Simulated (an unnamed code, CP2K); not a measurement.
## K+ BF4- in vinylene carbonate and gamma-butyrolactone and propylene carbonate on LiCl(100) at 330 K (161 atoms): one structure in several programs

How near do other programs and methods come to a plane-wave reference for K+ BF4- in vinylene carbonate and gamma-butyrolactone and propylene carbonate on LiCl(100) at 330 K (161 atoms)? A plane-wave run serves as the reference.

Main program and level: unnamed code; Kohn-Sham DFT, PBE, PAW, plane waves.

## 1. Starting point

The cell holds 161 atoms: 32 Li, 32 Cl, 25 C, 18 O, 30 H, 4 B, 16 F and 4 K. Cell: a = 10.280 Å, b = 10.280 Å, c = 22.120 Å, α = 90.0°, β = 90.0°, γ = 90.0°. It derives from LiCl (LiCl(100), 4 layers, 2 x 2 surface cells, a = 5.14 A). 3 vinylene carbonate, 3 gamma-butyrolactone, 1 propylene carbonate, 4 K+, 4 BF4- placed at random, at 1.49 g/cm³, on a fixed slab of LiCl(100), 4 layers, 2 x 2 surface cells, a = 5.14 Å, filling the gap to the slab's periodic image; overlaps pushed apart, then 10 ps at 550 K with stiff harmonic cages for PF6 and BF4 with UFF radii; Joung-Cheatham ions (J. Phys. Chem. B 112, 9020 (2008)); MMFF94 bonds, angles, torsions, charges and radii (Halgren, J. Comput. Chem. 17, 490 (1996)) in harmonic and 12-6 forms; charges of ions scaled by 0.8. Snapshot after 30 ps at 330 K and fixed volume. Then every atom was moved at random, 0.03 Å r.m.s. a Cartesian component (hydrogen 0.6 of that). Regions: solid, 64 atoms (32 Li and 32 Cl); liquid, 97 atoms (25 C, 18 O, 30 H, 4 B, 16 F and 4 K). The structure's axis is c.

## 2. Reference: unnamed code, plane waves

The PAW files are the set soft_2.

File input.yaml:

```yaml
crystal:
  lattice:
    - [10.28, 0.0, 0.0]
    - [0.0, 10.28, 0.0]
    - [0.0, 0.0, 22.11963]
  atoms:
    - { symbol: Li, position: [0.0016, 0.00485, 0.00065] }
    - { symbol: Cl, position: [0.25319, 0.99766, 0.00169] }
    - { symbol: Li, position: [0.00365, 0.25026, 0.11668] }
    - { symbol: Cl, position: [0.2485, 0.24739, 0.11379] }
    [... 151 atom lines left out ...]
    - { symbol: F, position: [0.28042, 0.52364, 0.81876] }
    - { symbol: F, position: [0.17717, 0.70623, 0.77115] }
    - { symbol: K, position: [0.79744, 0.04175, 0.57631] }
    - { symbol: K, position: [0.27468, 0.28561, 0.48716] }
    - { symbol: K, position: [0.48066, 0.72256, 0.84429] }
    - { symbol: K, position: [0.47515, 0.87944, 0.56076] }
kpoints:
  mp_grid: { grid: [1, 1, 1] }
hamiltonian:
  xc: pbe
scf:
  occupations: { method: fermi_dirac, width: 0.05 }
output:
  forces: true
  eigenvalues: true
  populations: true
  stress: true
```

Run with:

```console
$ dft run input.yaml --threads 4 --pin off --max-ram 8192MiB --backend cpu --events-out ev --progress --plain --runs-dir out
```

What it wrote:

```text
[...]
Pseudopotentials: kind: paw
Pseudopotential: Li, paw, valence charge 3, recommended cutoff 420 eV (normal), Li.paw
Pseudopotential: Cl, paw, valence charge 7, recommended cutoff 420 eV (normal), Cl.paw
Pseudopotential: C, paw, valence charge 4, recommended cutoff 420 eV (normal), C.paw
Pseudopotential: O, paw, valence charge 6, recommended cutoff 420 eV (normal), O.paw
Pseudopotential: H, paw, valence charge 1, recommended cutoff 420 eV (normal), H.paw
Pseudopotential: B, paw, valence charge 3, recommended cutoff 420 eV (normal), B.paw
Pseudopotential: F, paw, valence charge 7, recommended cutoff 420 eV (normal), F.paw
Pseudopotential: K, paw, valence charge 9, recommended cutoff 420 eV (normal), K.paw
[... 5 lines on functional and potentials left out ...]
Crystal: 161 atoms, lattice volume = 2337.567 Å³
Basis set: ecut = 420 eV, 45725 PW (Γ), exchange–correlation on 144×144×300 points (8 copies of the dense FFT grid, shifted against one another)
Bands: 520, of which v1, the nominal top of the filled ones, is band 359 counted from 1 (358 counted from 0)
Symmetry: 1 space group operations
Space group: P1 (ITA 1), of the structure as read, at distance tolerance 1.3e-4 Å
k-points: 1
[... 17 lines on functional and potentials left out ...]
Initial density: superposition of atomic densities (neutral atoms: chi_scale 0, normalization atom), corrected by the library's trained network
Initial wavefunctions: pseudopotential atomic-orbital guess
[...]
SCF iter   1: F=—  HF=-77888.749746 eV  |F-HF|=—  |Δ(HF+E_count)|=         —  Δρ=4.22e-3  dr2=6.96e-1  ethr=1.77e-3  ⟨swp⟩=6.0  Hψ=2310  notcnv=0  defer=115
preconditioner: auto → Resta (q_TF=auto, 2.241 Å⁻¹)  ε∞=2.9  [insulator: Δε(μ)=3.957 eV  Ē_g=13.569 eV  σ=0.050 eV  W_gap=1.00  n_scr=450 (ndim 8)  ℏωp=18.5 eV  f_vac=0.136  D(μ)=0.00/eV (n_scr^D=0)  ε∞_Penn≈2.9]
[...]
SCF iter  10: F=—  HF=-77888.512336 eV  |F-HF|=—  |Δ(HF+E_count)|=   8.96e-7  Δρ=4.92e-6  dr2=5.09e-7  ethr=2.35e-10  ⟨swp⟩=2.0  Hψ=689  notcnv=0  defer=153
SCF iter  11: F=-77888.512336 eV  HF=-77888.512336 eV  |F-HF|=1.09e-8  |Δ(HF+E_count)|=   1.52e-8  Δρ=1.40e-6  dr2=4.81e-8  ethr=1.39e-11  ⟨swp⟩=19.0  Hψ=4282  notcnv=0
SCF 1 converged in 11 iterations: F = -77888.512336 eV  dr2 = 4.81e-8
[...]
SCF converged after 11 iterations
Free energy (F): -77888.512336 eV
Harris-Foulkes:  -77888.512336 eV  (|F-HF|=1.09e-8)
Internal energy: -77888.512336 eV  (E = F + TS)
E sigma→0 (E₀):  -77888.512336 eV
Fermi energy:    2.711882 eV
--- Per-component energies (eV) ---
[...]
Σ components = -77888.512336   (vs F -77888.512336, Δ=0.00e0)
--- Forces (eV/Å), atoms counted from 1 ---
  atom   1  Li    -0.00081582    -0.11376401     0.42090339
  atom   2  Cl    -0.22816953     0.09151510    -0.27481643
  atom   3  Li    -0.00642089    -0.01136688    -0.02359921
  atom   4  Cl     0.10073103     0.09537890     0.20486119
[...]
atom 161  K      0.12715172     0.34310258     0.21789367
  max |Σ_I F_I| component: 1.43e-4 eV/Å
--- Stress (GPa, compression-positive) ---
        0.510308      -0.050742       0.134056
       -0.050744       2.202204      -0.414342
        0.134055      -0.414343       1.354194
  P = ⅓ Tr σ = 1.3556 GPa (13.556 kbar)
--- Band table (eV) ---
  k-point 0: bands = ["-43.4270", "-43.2920", "-43.2263", "-43.2226", [... 504 levels ...], "10.8499", "10.8648", "10.8937", "10.9194", "10.9315", "10.9521", "10.9722", "10.9852", "10.9891", "11.0159", "11.0249", "11.0403"]
--- Löwdin populations: 161 sites ---
  site symbol       q [e]
     0     Li      2.2955
     1     Cl      7.6409
     2     Li      2.3283
[...]
160      K      8.1482
  spilling = 0.007995 (of n_electrons = 718.000000)
```

Wall time 56 s (4 threads of Arm Neoverse V2, shared host); peak memory 3.5 GiB; 3.6 min of CPU time.

Numbers from this run:

```
free energy                                      : -77888.5123 eV
free energy per atom                             : -483.7796 eV/atom
SCF cycles                                       : 11
pressure                                         : 1.356 GPa
r.m.s. force component                           : 1.416 eV/Å
longest force                                    : 13 eV/Å
Fermi energy                                     : 2.712 eV
gap (highest filled to lowest empty level) : 3.917 eV
spilling of the projection                       : 0.007995
```

Neighbours are counted within 3.06 Å (Cl-Li), 3.57 Å (Cl-K), 1.34 Å (H-C), 1.82 Å (C-C), 1.73 Å (C-O), 3.15 Å (O-K), 1.72 Å (F-B), 3.04 Å (F-K), cutoffs set anew for this text.

Length of the force by element and coordination:

| element | coordination | atoms | mean length of the force (eV/Å) | spread | least | most |
| --- | --- | --- | --- | --- | --- | --- |
| B | all | 4 | 3.82 | 0.885 | 2.84 | 5.14 |
| C | all | 25 | 3.64 | 2.34 | 0.960 | 13.0 |
| C | 3 | 13 | 3.99 | 1.37 | 1.58 | 6.49 |
| C | 4 | 12 | 3.25 | 3.02 | 0.960 | 13.0 |
| Cl | all | 32 | 0.217 | 0.0905 | 0.0849 | 0.432 |
| Cl | 5 | 14 | 0.256 | 0.0823 | 0.153 | 0.410 |
| Cl | 6 | 18 | 0.187 | 0.085 | 0.0849 | 0.432 |
| F | all | 16 | 1.88 | 0.895 | 0.839 | 3.89 |
| F | 1 | 5 | 1.80 | 0.932 | 0.932 | 3.53 |
| F | 2 | 9 | 2.02 | 0.934 | 0.839 | 3.89 |
| F | 3 | 2 | 1.42 | 0.0107 | 1.41 | 1.43 |
| H | all | 30 | 1.69 | 1.88 | 0.336 | 11.2 |
| K | all | 4 | 0.322 | 0.0815 | 0.216 | 0.426 |
| K | 6 | 3 | 0.358 | 0.0619 | 0.276 | 0.426 |
| K | 7 | 1 | 0.216 | 0 | 0.216 | 0.216 |
| Li | all | 32 | 0.193 | 0.137 | 0.0151 | 0.495 |
| Li | 5 | 16 | 0.305 | 0.102 | 0.163 | 0.495 |
| Li | 6 | 16 | 0.0795 | 0.0394 | 0.0151 | 0.157 |
| O | all | 18 | 2.93 | 1.09 | 1.12 | 5.25 |
| O | 2 | 15 | 2.96 | 1.13 | 1.12 | 5.25 |
| O | 3 | 3 | 2.79 | 0.837 | 1.80 | 3.84 |

Löwdin charges by element and coordination (they lack the spilled electrons, 0.036 e an atom on average):

| element | coordination | atoms | mean charge (e) | spread | least | most |
| --- | --- | --- | --- | --- | --- | --- |
| B | all | 4 | 0.869 | 0.0119 | 0.849 | 0.879 |
| C | all | 25 | 0.0885 | 0.374 | -0.488 | 0.705 |
| C | 3 | 13 | 0.353 | 0.311 | -3.0e-4 | 0.705 |
| C | 4 | 12 | -0.198 | 0.166 | -0.488 | 0.102 |
| Cl | all | 32 | -0.630 | 0.0078 | -0.642 | -0.620 |
| Cl | 5 | 14 | -0.638 | 0.0029 | -0.642 | -0.632 |
| Cl | 6 | 18 | -0.624 | 0.0034 | -0.633 | -0.620 |
| F | all | 16 | -0.384 | 0.0332 | -0.428 | -0.32 |
| F | 1 | 5 | -0.370 | 0.0295 | -0.403 | -0.32 |
| F | 2 | 9 | -0.387 | 0.0337 | -0.428 | -0.324 |
| F | 3 | 2 | -0.407 | 0.0215 | -0.428 | -0.385 |
| H | all | 30 | 0.208 | 0.0292 | 0.133 | 0.265 |
| K | all | 4 | 0.845 | 0.0092 | 0.831 | 0.854 |
| K | 6 | 3 | 0.850 | 0.005 | 0.843 | 0.854 |
| K | 7 | 1 | 0.831 | 0 | 0.831 | 0.831 |
| Li | all | 32 | 0.687 | 0.0142 | 0.671 | 0.708 |
| Li | 5 | 16 | 0.701 | 0.0056 | 0.685 | 0.708 |
| Li | 6 | 16 | 0.673 | 0.0012 | 0.671 | 0.676 |
| O | all | 18 | -0.291 | 0.108 | -0.481 | -0.170 |
| O | 2 | 15 | -0.290 | 0.107 | -0.481 | -0.171 |
| O | 3 | 3 | -0.297 | 0.109 | -0.436 | -0.170 |

By region:

| region | atoms | mean length of the force (eV/Å) |
| --- | --- | --- |
| solid | 64 | 0.205 |
| liquid | 97 | 2.48 |

The levels nearest the highest filled one (over half full), pooled over k-points and spins:

| level less the highest filled one (eV) | occupation |
| --- | --- |
| -0.217 | 2 |
| -0.199 | 2 |
| -0.149 | 2 |
| -0.134 | 2 |
| -0.128 | 2 |
| 0 | 2 |
| 3.92 | 0 |
| 4.03 | 0 |
| 4.13 | 0 |
| 4.22 | 0 |
| 4.38 | 0 |
| 4.43 | 0 |

## 3. The other programs

The programs:
- CP2K 2026.2: Gaussian basis with GTH pseudopotentials and a plane-wave density; labels give functional, basis (MOLOPT sets; SR short-range, UZH the newer set with its own potentials), grid cutoff/relative cutoff and solver (OT: orbital transformation; TRS4, TC2, SIGN: linear-scaling purification with its sparsity filter), or its built-in tight binding.

All use the same cell and atoms; the electronic-structure runs use the same k-mesh, and an electronic temperature of 580 K (0.05 eV) where levels are smeared.

Differences are against the plane-wave reference, forces as r.m.s. over components; share is that over the reference's r.m.s. force, slope the least-squares factor from reference forces to these. Total energies of different programs have different zeros and aren't compared.

| run | Δ force, r.m.s. (meV/Å) | share (%) | slope | Δ pressure (GPa) | Δ gap (eV) | cores | CPU time | memory (GiB) |
| --- | --- | --- | --- | --- | --- | --- | --- | --- |
| reference | - | - | - | - | - | 4 | 3.6 min | 3.5 |
| CP2K GFN1-xTB, OT DIIS | 323 | 22.8 | 1.005 | -5.39 | - | - | - | - |
| CP2K PBE, DZVP-MOLOPT-SR, 280/50 Ry, OT DIIS (coarse) | 170 | 12.0 | 1.015 | 0.683 | 0.0484 | - | - | - |
| CP2K PBE, DZVP-MOLOPT-SR, 800/50 Ry, OT DIIS | 126 | 8.89 | 1.018 | 0.533 | 0.0504 | - | - | - |

Rows marked coarse were listed beforehand as settings not expected to be converged; some can still land near the reference.

CPU time is summed over cores on a shared host, where runs went side by side, so it is rough.

Mean charges by element (e), by run and scheme:

| run | scheme | Li | Cl | C | O | H | B |
| --- | --- | --- | --- | --- | --- | --- | --- |
| reference | Löwdin | +0.69 | -0.63 | +0.09 | -0.29 | +0.21 | +0.87 |
| CP2K GFN1-xTB, OT DIIS | Mulliken | +0.52 | -0.53 | +0.25 | -0.44 | +0.06 | +0.84 |
| CP2K PBE, DZVP-MOLOPT-SR, 800/50 Ry, OT DIIS | Mulliken | +0.49 | -0.49 | +0.05 | -0.17 | +0.08 | +0.37 |
| CP2K PBE, DZVP-MOLOPT-SR, 800/50 Ry, OT DIIS | Hirshfeld | +0.14 | -0.15 | +0.05 | -0.10 | +0.05 | +0.25 |

The reference's Löwdin charges lack the electrons that the projection spills, 0.036 e an atom on average.

Within one program, basis, potentials and functional, energies share a zero. Each run against its twin at the usual cutoff or grid and solver:

| run | twin | Δ energy (meV/atom) | Δ force, r.m.s. (meV/Å) |
| --- | --- | --- | --- |
| CP2K PBE, DZVP-MOLOPT-SR, 280/50 Ry, OT DIIS | DZVP-MOLOPT-SR, 800/50 Ry, OT DIIS | -5.46 | 137 |

## 4. Summary of results

```yaml
reference_r_m_s_force_component: 1.42 eV/Å
nearest_in_forces: CP2K PBE, DZVP-MOLOPT-SR, 800/50 Ry, OT DIIS, 8.9 %
farthest_in_forces: CP2K GFN1-xTB, OT DIIS, 23 %
```

The PBE run in local orbitals, coarse settings apart, differs by 8.9 % (CP2K PBE, DZVP-MOLOPT-SR, 800/50 Ry, OT DIIS); basis, grid and potentials can all enter. Tight binding differs by 23 % (CP2K GFN1-xTB, OT DIIS); it is another model, with fitted parameters of its own, and the xTB methods hold dispersion. Runs with settings chosen to be coarse differ by 12 % (CP2K PBE, DZVP-MOLOPT-SR, 280/50 Ry, OT DIIS), their programs' other errors included. CP2K GFN1-xTB, OT DIIS, at 23 %: its pressure misses by -5.4 GPa. At the same functional, the gap of these runs lies 0.05 eV above the reference's 3.92 eV. These are spacings on the run's k-points, which needn't hold the band edges. Charges hang on model, scheme and program or settings: among these rows the mean for B runs from +0.25 to +0.87 e. In the reference: filled and empty levels are parted by 3.92 eV at Γ alone; the mesh holds the band edges only if they fold onto it, so the gap at this level can be narrower or closed, while semilocal functionals tend to narrow gaps against experiment. In the reference: mean Löwdin charges: B +0.87, C +0.09, Cl -0.63, F -0.38, H +0.21, K +0.84 e (they miss 0.80 % of the electrons, so they add up to more than the cell's charge). Periodic xTB results under one method name differ between programs and library versions. The network of contacts between molecules at the start is that of the classical potential that made the cell, and needn't be the one that DFT or experiment would give. The reference's PBE has no dispersion term, which matters for the binding between molecules or layers. The electronic-structure runs sample only Γ, in a cell whose shortest periodic width is 10 Å.

[Also dropped from logs without a mark: logging warnings of Python, and SIESTA's first energy breakdown and zero terms.]

[Logs are printed without paths, hosts, clocks, repeated set-up lines and the standing remarks that a program may print on its own settings, such as how far it seeks lower states.]

[Hosts, paths, dates, database ids (printed as entryN), source tags and the programs' standing remarks are cut or masked in the printed files.]

[The MMFF94 radii named for the starting cell were scaled by 0.96; in molecules described by MMFF94, hydrogen bound to N, O or S took a small fixed 12-6 site in their place.]
